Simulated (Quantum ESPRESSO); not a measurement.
**MnCO3 (Rhodochrosite): parallel and opposed starts**

Aim: find out which collinear order of MnCO3 (Rhodochrosite) costs least.

Program: Quantum ESPRESSO 7.5. Level of theory: PBE with U = 4 eV on Mn d (ortho-atomic projectors); plane waves with GBRV 1.5 PBE potentials, no spin-orbit coupling. Results are calculated unless marked as measured.

### Step 1. The structure

The structure is trigonal, space group R-3c (No. 167). Conventional cell: a = 4.773 Å, b = 4.773 Å, c = 15.642 Å, α = 90.00°, β = 90.00°, γ = 120.00°. Nearest to Mn lie 6 O at 2.19 Å. Nearest to C lie 3 O at 1.29 Å. Nearest to O lie 1 C at 1.29 Å and 2 Mn at 2.19 Å. Farther neighbours and most contacts between anions are not listed.

The cell comes from the Crystallography Open Database.

### Step 2. Run 1 (ferro ++)

The signs are those of the starting moments on the seeded atoms, the atoms that are given a moment.

pw.in

```
&CONTROL
  calculation = 'scf'
  prefix = 'pwscf'
  outdir = './tmp'
  pseudo_dir = './pseudo'
  disk_io = 'nowf'
/
&SYSTEM
  ibrav = 0
  celldm(1) = 8
  nat = 10
  ntyp = 3
  ecutwfc = 40
  ecutrho = 280
  nbnd = 55
  occupations = 'smearing'
  smearing = 'fd'
  degauss = 0.00367493
  nspin = 2
  starting_magnetization(1) = 0.3
  starting_magnetization(2) = 0
  starting_magnetization(3) = 0
/
&ELECTRONS
  conv_thr = 2d-08
  electron_maxstep = 150
  mixing_beta = 0.3
/
ATOMIC_SPECIES
Mn     54.9380 mn_pbe_v1.5.uspp.F.UPF
C      12.0110 c_pbe_v1.2.uspp.F.UPF
O      15.9990 o_pbe_v1.2.uspp.F.UPF
CELL_PARAMETERS alat
   0.5637289245524    0.3254690463354    1.2316290017248
  -0.5637289245524    0.3254690463354    1.2316290017248
   0.0000000000000   -0.6509380926707    1.2316290017248
ATOMIC_POSITIONS crystal
Mn      0.0000000000    0.0000000000    0.0000000000
Mn      0.5000000000    0.5000000000    0.5000000000
C       0.2500000000    0.2500000000    0.2500000000
C       0.7500000000    0.7500000000    0.7500000000
O       0.5195000000    0.9805000000    0.2500000000
O       0.2500000000    0.5195000000    0.9805000000
O       0.9805000000    0.2500000000    0.5195000000
O       0.4805000000    0.0195000000    0.7500000000
O       0.7500000000    0.4805000000    0.0195000000
O       0.0195000000    0.7500000000    0.4805000000
K_POINTS automatic
6 6 6 0 0 0
HUBBARD {ortho-atomic}
U Mn-3d 4.0000
```

Started as:

```
> OMP_NUM_THREADS=1 mpirun -n 4 pw.x -nk 4 -in pw.in > pw.out
```

The program printed:

```text
Program PWSCF v.7.5 starts

     Message from routine setup:
     using ibrav=0 with symmetry is DISCOURAGED, use correct ibrav instead

     K-points division:     npool     =       4
     Subspace diagonalization in iterative solution of the eigenvalue problem:

     G-vector sticks info
     --------------------
     sticks:   dense  smooth     PW     G-vecs:    dense   smooth      PW
     Sum        2051    1175    361                54851    23739    4023

     Using Slab Decomposition

     bravais-lattice index     =            0
     lattice parameter (alat)  =       8.0000  a.u.
     unit-cell volume          =     694.1944 (a.u.)^3
     number of atoms/cell      =           10
     number of atomic types    =            3
     number of electrons       =        74.00
     number of Kohn-Sham states=           55
     kinetic-energy cutoff     =      40.0000  Ry
     charge density cutoff     =     280.0000  Ry
     scf convergence threshold =      2.0E-08
     mixing beta               =       0.3000
     number of iterations used =            8  plain     mixing
     Exchange-correlation= SLA  PW   PBE  PBE
                           (   1   4   3   4   0   0   0)
     Hubbard projectors: ortho-atomic
     Hubbard parameters of DFT+U (Dudarev formulation) in eV:
     U(Mn-3d) =  4.0000

     Internal variables: lda_plus_u =T, lda_plus_u_kind = 0

     Internal variables: orbital_resolved =F, hub_pot_fix =F, apply_U = F

     celldm(1)=   8.000000  celldm(2)=   0.000000  celldm(3)=   0.000000
     celldm(4)=   0.000000  celldm(5)=   0.000000  celldm(6)=   0.000000

     crystal axes: (cart. coord. in units of alat)
               a(1) = (   0.563729   0.325469   1.231629 )
               a(2) = (  -0.563729   0.325469   1.231629 )
               a(3) = (   0.000000  -0.650938   1.231629 )

     reciprocal axes: (cart. coord. in units 2 pi/alat)
               b(1) = (  0.886951  0.512081  0.270644 )
               b(2) = ( -0.886951  0.512081  0.270644 )
               b(3) = (  0.000000 -1.024163  0.270644 )

     PseudoPot. # 1 for Mn read from file:
     mn_pbe_v1.5.uspp.F.UPF
     Pseudo is Ultrasoft + core correction, Zval = 15.0
     Generated by new atomic code, or converted to UPF format
     Using radial grid of  859 points,  6 beta functions with:
                l(1) =   0
                l(2) =   0
                l(3) =   1
                l(4) =   1
                l(5) =   2
                l(6) =   2
     Q(r) pseudized with  8 coefficients,  rinner =    0.950   0.950   0.950
                                                       0.950   0.950

     PseudoPot. # 2 for C  read from file:
     c_pbe_v1.2.uspp.F.UPF
     Pseudo is Ultrasoft + core correction, Zval =  4.0
     Generated by new atomic code, or converted to UPF format
     Using radial grid of  721 points,  4 beta functions with:
                l(1) =   0
                l(2) =   0
                l(3) =   1
                l(4) =   1
     Q(r) pseudized with  8 coefficients,  rinner =    1.100   1.100   1.100

     PseudoPot. # 3 for O  read from file:
     o_pbe_v1.2.uspp.F.UPF
     Pseudo is Ultrasoft + core correction, Zval =  6.0
     Generated by new atomic code, or converted to UPF format
     Using radial grid of  737 points,  5 beta functions with:
                l(1) =   0
                l(2) =   0
                l(3) =   1
                l(4) =   1
                l(5) =   2
     Q(r) pseudized with  8 coefficients,  rinner =    0.900   0.900   0.900
                                                       0.900   0.900

     atomic species   valence    mass     pseudopotential
     Mn               15.00    54.93800     Mn( 1.00)
     C                 4.00    12.01100     C ( 1.00)
     O                 6.00    15.99900     O ( 1.00)

     Starting magnetic structure
     atomic species   magnetization
     Mn              0.300
     C               0.000
     O               0.000

     12 Sym. Ops., with inversion, found ( 6 have fractional translation)

   Cartesian axes

     site n.     atom                  positions (alat units)
         1        Mn     tau(   1) = (   0.0000000   0.0000000   0.0000000  )
         2        Mn     tau(   2) = (   0.0000000   0.0000000   1.8474435  )
         3        C      tau(   3) = (   0.0000000   0.0000000   0.9237218  )
         4        C      tau(   4) = (   0.0000000   0.0000000   2.7711653  )
         5        O      tau(   5) = (  -0.2598790   0.3254690   2.1553508  )
         6        O      tau(   6) = (  -0.1519249  -0.3877964   2.1553508  )
         7        O      tau(   7) = (   0.4118040   0.0623273   2.1553508  )
         8        O      tau(   8) = (   0.2598790  -0.3254690   1.5395363  )
         9        O      tau(   9) = (   0.1519249   0.3877964   1.5395363  )
        10        O      tau(  10) = (  -0.4118040  -0.0623273   1.5395363  )

     number of k points=    32  Fermi-Dirac smearing, width (Ry)=  0.0037
                       cart. coord. in units 2pi/alat
        k(    1) = (   0.0000000   0.0000000   0.0000000), wk =   0.0046296
        k(    2) = (   0.0000000  -0.1706938   0.0451074), wk =   0.0277778
        k(    3) = (   0.0000000  -0.3413876   0.0902148), wk =   0.0277778
        k(    4) = (   0.0000000   0.5120815  -0.1353221), wk =   0.0138889
        k(    5) = (  -0.1478252  -0.0853469   0.0902148), wk =   0.0277778
        [... 27 further k-points ...]

     Dense  grid:    54851 G-vectors     FFT dimensions: (  60,  60,  60)

     Smooth grid:    23739 G-vectors     FFT dimensions: (  48,  48,  48)

     Check: negative core charge=   -0.000031
     Generating pointlists ...
     new r_m :   0.2137 (alat units)  1.7092 (a.u.) for type    1
     new r_m :   0.1253 (alat units)  1.0027 (a.u.) for type    2
     new r_m :   0.1253 (alat units)  1.0027 (a.u.) for type    3

     Initial potential from superposition of free atoms

     starting charge      72.9997, renormalised to      74.0000

     STARTING HUBBARD OCCUPATIONS:

     =================== HUBBARD OCCUPATIONS ===================
     ------------------------ ATOM    1 ------------------------
     Tr[ns(  1)] (up, down, total) =   5.00000  0.00000  5.00000
     Atomic magnetic moment for atom   1 =   5.00000
     [... lines left out ...]
     ------------------------ ATOM    2 ------------------------
     Tr[ns(  2)] (up, down, total) =   5.00000  0.00000  5.00000
     Atomic magnetic moment for atom   2 =   5.00000
     [... lines left out ...]
     Number of occupied Hubbard levels =   10.0000

     Atomic wfc used for Hubbard projectors are orthogonalized

     Starting wfcs are   58 randomized atomic wfcs

     Self-consistent Calculation

     iteration #  1     ecut=    40.00 Ry     beta= 0.30
     Davidson diagonalization with overlap
     ethr =  1.00E-02,  avg # of iterations =  5.0

     =================== HUBBARD OCCUPATIONS ===================
     ------------------------ ATOM    1 ------------------------
     Tr[ns(  1)] (up, down, total) =   4.96028  0.12395  5.08422
     Atomic magnetic moment for atom   1 =   4.83633
     [... lines left out ...]
     ------------------------ ATOM    2 ------------------------
     Tr[ns(  2)] (up, down, total) =   4.96028  0.12395  5.08422
     Atomic magnetic moment for atom   2 =   4.83633
     [... lines left out ...]
     Number of occupied Hubbard levels =   10.1684

     total energy              =    -639.09843227 Ry
     estimated scf accuracy    <       1.29896460 Ry

     total magnetization       =    10.00 Bohr mag/cell
     absolute magnetization    =    10.00 Bohr mag/cell

     iteration #  2     ecut=    40.00 Ry     beta= 0.30
     Davidson diagonalization with overlap
     ethr =  1.76E-03,  avg # of iterations =  2.1

     total energy              =    -639.26887874 Ry
     estimated scf accuracy    <       0.11208749 Ry

     total magnetization       =    10.00 Bohr mag/cell
     absolute magnetization    =    10.00 Bohr mag/cell

     iteration #  3     ecut=    40.00 Ry     beta= 0.30
     Davidson diagonalization with overlap
     ethr =  1.51E-04,  avg # of iterations =  7.6

     negative rho (up, down):  0.000E+00 6.764E-04

     total energy              =    -639.28726339 Ry
     estimated scf accuracy    <       0.03535387 Ry

     total magnetization       =    10.00 Bohr mag/cell
     absolute magnetization    =    10.00 Bohr mag/cell

     [... further iterations left out ...]

     iteration #  7     ecut=    40.00 Ry     beta= 0.30
     Davidson diagonalization with overlap
     ethr =  4.75E-08,  avg # of iterations =  2.0

     negative rho (up, down):  0.000E+00 8.814E-04

     total energy              =    -639.29000441 Ry
     estimated scf accuracy    <       0.00001063 Ry

     total magnetization       =    10.00 Bohr mag/cell
     absolute magnetization    =    10.00 Bohr mag/cell

     iteration #  8     ecut=    40.00 Ry     beta= 0.30
     Davidson diagonalization with overlap
     ethr =  1.44E-08,  avg # of iterations =  2.0

     negative rho (up, down):  0.000E+00 8.804E-04

     total energy              =    -639.29000700 Ry
     estimated scf accuracy    <       0.00000075 Ry

     total magnetization       =    10.00 Bohr mag/cell
     absolute magnetization    =    10.00 Bohr mag/cell

     iteration #  9     ecut=    40.00 Ry     beta= 0.30
     Davidson diagonalization with overlap
     ethr =  1.01E-09,  avg # of iterations =  2.5

     negative rho (up, down):  0.000E+00 8.807E-04

     total energy              =    -639.29000765 Ry
     estimated scf accuracy    <       0.00000077 Ry

     total magnetization       =    10.00 Bohr mag/cell
     absolute magnetization    =    10.00 Bohr mag/cell

     iteration # 10     ecut=    40.00 Ry     beta= 0.30
     Davidson diagonalization with overlap
     ethr =  1.01E-09,  avg # of iterations =  2.0

     negative rho (up, down):  0.000E+00 8.802E-04

     Magnetic moment per site  (integrated on atomic sphere of radius R)
     atom   1 (R=0.214)  charge= 12.4909  magn=  4.2935
     atom   2 (R=0.214)  charge= 12.4909  magn=  4.2935
     atom   3 (R=0.125)  charge=  1.3045  magn=  0.0155
     atom   4 (R=0.125)  charge=  1.3045  magn=  0.0155
     atom   5 (R=0.125)  charge=  3.3177  magn=  0.0284
     atom   6 (R=0.125)  charge=  3.3177  magn=  0.0284
     atom   7 (R=0.125)  charge=  3.3177  magn=  0.0284
     atom   8 (R=0.125)  charge=  3.3177  magn=  0.0284
     atom   9 (R=0.125)  charge=  3.3177  magn=  0.0284
     atom  10 (R=0.125)  charge=  3.3177  magn=  0.0284

     End of self-consistent calculation

     =================== HUBBARD OCCUPATIONS ===================
     ------------------------ ATOM    1 ------------------------
     Tr[ns(  1)] (up, down, total) =   4.97842  0.20499  5.18340
     Atomic magnetic moment for atom   1 =   4.77343
     [... lines left out ...]
     ------------------------ ATOM    2 ------------------------
     Tr[ns(  2)] (up, down, total) =   4.97842  0.20499  5.18340
     Atomic magnetic moment for atom   2 =   4.77343
     [... lines left out ...]
     Number of occupied Hubbard levels =   10.3668

     [... lines left out ...]
     the Fermi energy is     9.2111 ev

!    total energy              =    -639.29000821 Ry
     estimated scf accuracy    <       0.00000001 Ry
     smearing contrib. (-TS)   =      -0.00000000 Ry
     internal energy E=F+TS    =    -639.29000821 Ry

     The total energy is F=E-TS. E is the sum of the following terms:
     one-electron contribution =    -328.64026941 Ry
     hartree contribution      =     199.99715514 Ry
     xc contribution           =    -105.00521467 Ry
     ewald contribution        =    -405.70434535 Ry
     Hubbard energy            =       0.06266608 Ry

     total magnetization       =    10.00 Bohr mag/cell
     absolute magnetization    =    10.00 Bohr mag/cell

     convergence has been achieved in  10 iterations

=------------------------------------------------------------------------------=
   JOB DONE.
=------------------------------------------------------------------------------=
```

It took 86 s on 4 MPI ranks of Arm Neoverse V1, shared host; peak memory 0.67 GiB.

Spin moment in the atom's sphere by atom:

```
atom  spin moment in the atom's sphere (μB)
 Mn1                                   4.29
 Mn2                                   4.29
  C3                                   0.02
  C4                                   0.02
  O5                                   0.03
  O6                                   0.03
  O7                                   0.03
  O8                                   0.03
  O9                                   0.03
 O10                                   0.03
```

Read from the output:

```
smearing term TS       : 3.23e-16 eV
magnetization          : 10 μB
absolute magnetization : 10.00 μB
final state            : ferromagnetic
```

(Part 1 of 2 ends here.)

[Logs and program files are shortened in this print: banners, set-up blocks, solver, clock and traceback lines can be left out without a mark of their own.]

[Logs are printed without paths, hosts, clocks, repeated set-up lines and the standing remarks that a program may print on its own settings, such as how far it seeks lower states.]

[Hosts, paths, dates, database ids (printed as entryN), source tags and the programs' standing remarks are cut or masked in the printed files.]

[Where a cell is said to come from a database of computed structures, the database is the Materials Project.]
